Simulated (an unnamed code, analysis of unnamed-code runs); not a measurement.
# Al_i (6-fold void) in AlN (F-43m), charge 0, part 2 of 2

One charge state (0) of a self-interstitial in AlN (F-43m), run in a cell of 54 host atoms with 1 Al put in.

unnamed code; plane-wave PAW DFT, PBE; relaxation and single points of a defect supercell.

So far: Starting point; Relaxation, PBE.

**3. Levels and charges at this geometry**

Level of this step: plane-wave PAW DFT, PBE; single point of a neutral defect supercell on the structure relaxed with PBE; PAW set soft_1 (unnamed code).

The relaxed structure is kept and the sampling changed to a 2×2×2 shifted mesh. This run also reports how far each state near the gap is spread, and the spin density at the nuclei.

The sampling is now a 2×2×2 shifted mesh.

Input file q0_M1.point/input.yaml:

```yaml
crystal:
  checkpoint: "../q0_M1.relax_smeared.run"
  host: checkpoint
basis:
  ecutwfc: 420
  xc_grid: 2
hamiltonian:
  xc: pbe
  pseudopotentials: { kind: paw, paw: { folder: soft_1 } }
kpoints:
  mp_grid: { grid: [2, 2, 2], shift: [0.5, 0.5, 0.5] }
magnetization:
  spin_polarized: true
  initial_magnetization: 1
  spin_locking: { lock_magnetization: hard }
scf:
  occupations: { method: fermi_dirac, width: 0.01 }
  max_iter: 60
output:
  forces: true
  eigenvalues: true
  charged_corrections:
    epsilon: 4.64
    static_epsilon: 8.51
    defect_position: [0.875, 0.208333, 0.208333]
  eigenstates: { localisation: true }
  populations: true
  efg: {}
checkpoint:
  read: "../q0_M1.relax_smeared.run"
  write: "../q0_M1.point.run"
  compress: false
  write_wavefunctions: false
  write_every: 100000
```

The run is started by

```console
dft run input.yaml --threads 4 --pin off --max-ram 7536MiB --backend cpu --events-out ev --progress --plain --runs-dir out
```

Numbers of over 12 decimals in the logs are rounded to 6 here.

Log:

```text
[...]
crystal.checkpoint: the structure is that of <dir>, a `relax` run, at its step 26: its result, under pbe at a charge of 0 e; 55 atoms read, 0 with a starting moment; crystal.structure_sha256 for this input is
[...]
Crystal: 55 atoms, lattice volume = 575.972 Å³
Basis set: ecut = 420 eV, 11191 PW (Γ), exchange–correlation on 128×128×128 points (8 copies of the dense FFT grid, shifted against one another)
Bands: 165, of which v1, the nominal top of the filled ones, is band 110 counted from 1 (109 counted from 0)
Symmetry: 1 space group operations
[...]
k-points: 4 of 8 (time reversal used)
[...]
Stability of the state it starts from, as read at its close in the collinear treatment: not read negative (Ritz values of 1 − χ₀K, real part plus size of imaginary part, from 1.1 to 2.1, by its mixing steps under no symmetry); [...]
Starting moments: Σ|m| = 1 μB on 55 of 55 sites; this step starts from the density that it was given
[...]
iter 1 solved again at ethr=2.58e-4 eV; its pass at ethr=3.10e-3 eV (dr2=5.66e-1 eV) is discarded
[...]
SCF iter  10: F=-25482.887611 eV  HF=-25482.887611 eV  |F-HF|=4.51e-10  |Δ(HF+E_count)|=   2.20e-9  Δρ=2.26e-7 (↑2.26e-7 ↓2.16e-7)  dr2=9.99e-10  dr2_m=3.39e-11  M=1.000 μB ∫|m|=1.062 μB  ethr=2.56e-12  ⟨swp⟩=2.1  Hψ=2229  notcnv=0
SCF 1 converged in 10 iterations: F = -25482.887611 eV  dr2 = 9.99e-10
[...]
SCF converged after 10 iterations
[...]
Magnetization: 1.0000 μB (110.0000 up, 109.0000 down)
Absolute magnetization: 1.0628 μB (∫|ρ↑−ρ↓|, with the PAW one-centre terms)
[...]
Per-site moments (μB) at R_I (Å): [(0.00320351, 0.751208), (0.00251127, 0.765225), (0.00271702, 0.750814), [... 52 left out ...]
Free energy (F): -25482.887611 eV
[...]
Internal energy: -25482.887168 eV  (E = F + TS)
E sigma→0 (E₀):  -25482.887389 eV
Entropy (-TS):   -0.000444 eV (-0.008 meV/atom)
Fermi energy:    10.908796 (↑ 10.981379, ↓ 10.447952) eV
[...]
--- Forces (eV/Å), atoms counted from 1 ---
  atom   1  Al    -0.05851738     0.01872710    -0.08569554
  atom   2  N     -0.12918797     0.21438971     0.23747850
  atom   3  Al    -0.07619041     0.06370770    -0.00770777
  [... 3 atoms left out ...]
  atom   7  Al    -0.06961038    -0.07026162     0.03198501
  atom   8  N      0.07342703     0.06545581    -0.00448388
  atom   9  Al     0.01769227     0.01822354    -0.02055037
  [... 28 atoms left out ...]
  atom  38  N     -0.20013827    -0.18589210    -0.17195975
  [... 1 atom left out ...]
  atom  40  N      0.06946179     0.04071672    -0.40316252
  [... 3 atoms left out ...]
  atom  44  N      0.21001457    -0.09439882     0.20990107
  atom  45  Al     0.05390006    -0.07680005     0.00332754
  [... 9 atoms left out ...]
  atom  55  Al     0.00262271     0.00779362    -0.11554291
  max |Σ_I F_I| component: 1.30e-5 eV/Å
--- PAW observables at the nuclei: V_zz in 10²¹ V/m², potentials from the cell's mean, atoms counted from 1 ---
  [... 2 lines on atoms farther from the defect left out ...]
  atom   2  N  V_zz =    +0.682837   η = 0.6033   by run symmetry: allowed
            electrostatic potential = -515.539808 V   contact ρ = 1415.272957 e/Å³   contact ρ_s (e/Å³): all electrons +0.345286, valence +0.338456
  atom   3  Al V_zz =    -4.124233   η = 0.9249   by run symmetry: allowed
[...]
atom   7  Al V_zz =    -3.637965   η = 0.9946   by run symmetry: allowed
[...]
atom   8  N  V_zz =    +0.573852   η = 0.4549   by run symmetry: allowed
[...]
atom   9  Al V_zz =    +0.423854   η = 0.0444   by run symmetry: allowed
[...]
atom  38  N  V_zz =    +0.316761   η = 0.9041   by run symmetry: allowed
[...]
atom  40  N  V_zz =    -1.106585   η = 0.1110   by run symmetry: allowed
[...]
atom  44  N  V_zz =    +0.691676   η = 0.6534   by run symmetry: allowed
[...]
atom  45  Al V_zz =    -4.069765   η = 0.9241   by run symmetry: allowed
[...]
atom  55  Al V_zz =    -2.336319   η = 0.3371   by run symmetry: allowed
[...]
--- Band table (eV; the first three rows and the last of 8) ---
[...]
[... further k-points left out ...]
--- Löwdin populations: 55 sites ---
  site symbol       q [e]    m [muB]
     0     Al      1.9427     0.0325
     1      N      5.9601     0.0076
     2     Al      1.9419     0.0292
  [... 3 atoms left out ...]
     6     Al      1.9415     0.0198
     7      N      6.0066     0.0032
     8     Al      1.9372     0.0200
  [... 28 atoms left out ...]
    37      N      5.9738     0.0162
  [... 1 atom left out ...]
    39      N      5.9642     0.0099
  [... 3 atoms left out ...]
    43      N      5.9628     0.0115
    44     Al      1.9426     0.0287
  [... 9 atoms left out ...]
    54     Al      2.0435     0.0347
  spilling = 0.008701 (of n_electrons = 219.000000)
```

The job ended after 27 s (4 threads of Intel Xeon 6975P-C (Granite Rapids), shared host; peak memory 2.3 GiB; 1.7 min of CPU time).

Under PBE at a 2×2×2 shifted mesh the largest force component on this structure is 0.40 eV/Å, so it isn't at rest in these settings.

States next to the filling edge at the first k-point, on the run's own zero (eigenstates.tsv). The participation number counts the atoms that a state is spread over, of 55; bands count from 0.

```tsv
spin	band	energy (eV)	occupation	participation	largest share on	share
down	103	6.668	1.00	19.6	N42	0.10
down	104	6.700	1.00	20.8	N22	0.12
down	105	6.702	1.00	17.9	N52	0.14
down	106	6.967	1.00	14.5	N42	0.12
down	107	7.006	1.00	15.3	N34	0.12
down	108	10.028	1.00	12.9	Al39	0.19
down	109	11.163	0.00	44.8	Al19	0.04
down	110	11.195	0.00	45.6	Al43	0.04
down	111	11.393	0.00	46.4	Al1	0.04
down	112	11.697	0.00	49.0	Al39	0.03
down	113	11.868	0.00	42.0	Al7	0.05
up	104	6.690	1.00	13.4	N40	0.19
up	105	6.695	1.00	24.8	N36	0.09
up	106	6.959	1.00	14.5	N42	0.12
up	107	6.999	1.00	15.3	N34	0.12
up	108	9.912	1.00	12.8	Al39	0.19
up	109	10.941	0.98	38.7	Al49	0.06
up	110	11.022	0.02	43.6	Al19	0.05
up	111	11.250	0.00	46.4	Al43	0.04
up	112	11.568	0.00	49.0	Al3	0.03
up	113	11.703	0.00	41.7	Al7	0.05
up	114	11.904	0.00	44.0	Al3	0.04
```

Valence electrons by atom (Löwdin), nearest atoms first, with the excess over far atoms of the same element, which can also hold differences between inequivalent host sites (the log counts sites from 0):

```tsv
atom	distance from the centre (Å)	electrons	excess
Al55	0.94	2.043	0.062
N44	1.72	5.963	-0.034
N40	1.72	5.964	-0.032
N2	1.72	5.960	-0.036
Al7	1.97	1.942	-0.040
Al45	2.05	1.943	-0.039
Al3	2.06	1.942	-0.040
N38	2.72	5.974	-0.023
```

The atoms' spheres hold 0.16 of the 1 μB, none over 0.01 μB.

Isotropic hyperfine couplings from the contact spin densities (Fermi contact term with core polarisation, no dipolar part), the largest:

```tsv
atom	isotope	distance from the centre (Å)	contact spin density (e/Å³)	A (MHz)
Al49	27Al	3.60	0.186	32.2
Al19	27Al	3.60	0.143	24.6
N44	14N	1.72	0.477	22.9
Al55	27Al	0.94	0.127	22.0
Al41	27Al	3.63	0.113	19.5
Al39	27Al	3.39	0.109	18.9
Al37	27Al	4.80	0.104	18.0
N2	14N	1.72	0.345	16.5
Al43	27Al	3.03	0.0955	16.5
N40	14N	1.72	0.323	15.5
```

From the caveats of place-levels on the PBE run of this state at a 2×2×2 shifted mesh, each cut to its opening words:

- charge 0 (1 μB): a band-filling correction moves a carrier to the host's band edge, which changes its energy by -0.105 eV
- charge 0 (1 μB): its alignment with the host at atomic sites is doubtful: the mean over the far sites moves by -0.1348 eV from their farther parts to their nearer, more than [...]
- charge 0 (1 μB): the far atoms show a dipole or second moment of the defect's charge, for which the correction takes or leaves out 0.692 eV: further moments aren't read, and [...]
- charge 0 (1 μB): its displacements don't fall off away from the defect: farther atoms stand 0.038 Å off the host's places
- charge 0 (1 μB): its moments are held at its close (magnetization.spin_locking), by a field of 0.052 eV a Bohr magneton, and its energy and levels are of the state that this [...]

**4. Results**

- charge: 0
- total moment: 1.00 μB, locked in the input
- energy gained in the first finished relaxation of this state as set up: 11.32 eV, from the start as set up
- largest displacement from the places given at the start: 0.94 Å
- neighbours of Al55: N 1.79, N 1.80, N 1.85, N 1.86, Al 2.42, Al 2.42, Al 2.46, Al 2.46, Al 2.47 Å
- states at the filling edge: highest filled above lowest empty

What this shows: At charge 0 the cell relaxes by 11.32 eV from its start (a figure that depends in part on that start) in its first finished relaxation; after the last one (PBE) atoms stand up to 0.94 Å from the places given at the start. place-levels (PBE) holds charge 0 at 1 μB, and puts (+1/0) at 3.73 eV (with band filling) above the valence top, with a gap of 3.31 eV. The energy fell by 11.324 eV from the randomly displaced start; against the sites as typed, Al55 ends farthest off, by 0.94 Å, once the mean shift is taken out. Al55 ends 0.94 Å from where it was put, so the defect's name tells the start alone. Under PBE at a 2×2×2 shifted mesh, the highest filled level lies above the lowest empty one, over k-points or spin channels, under a smearing of 0.01 eV. Under PBE at a 2×2×2 shifted mesh, the place-levels run that reads this state adds a band-filling term of -0.10 eV, which it does where it finds carriers beyond a band edge of the host. Under PBE the spin or a carrier reads as spread out; as far as it is, those hyperfine couplings shrink as the cell grows and aren't those of a centre alone. Limits: PBE makes the gap too small and tends to spread out bound carriers; force components of up to 0.40 eV/Å remain in a run at the final settings.

[Logs are printed without paths, hosts, clocks, repeated set-up lines and the standing remarks that a program may print on its own settings, such as how far it seeks lower states.]

[Hosts, paths, dates, database ids (printed as entryN), source tags and the programs' standing remarks are cut or masked in the printed files.]

[A defect's name tells the site on which it was built; relaxed atoms can leave that site.]

[For some hosts the program warned that the k-mesh of the response run may be too coarse for force constants and the static dielectric constant; such warnings are not shown here.]
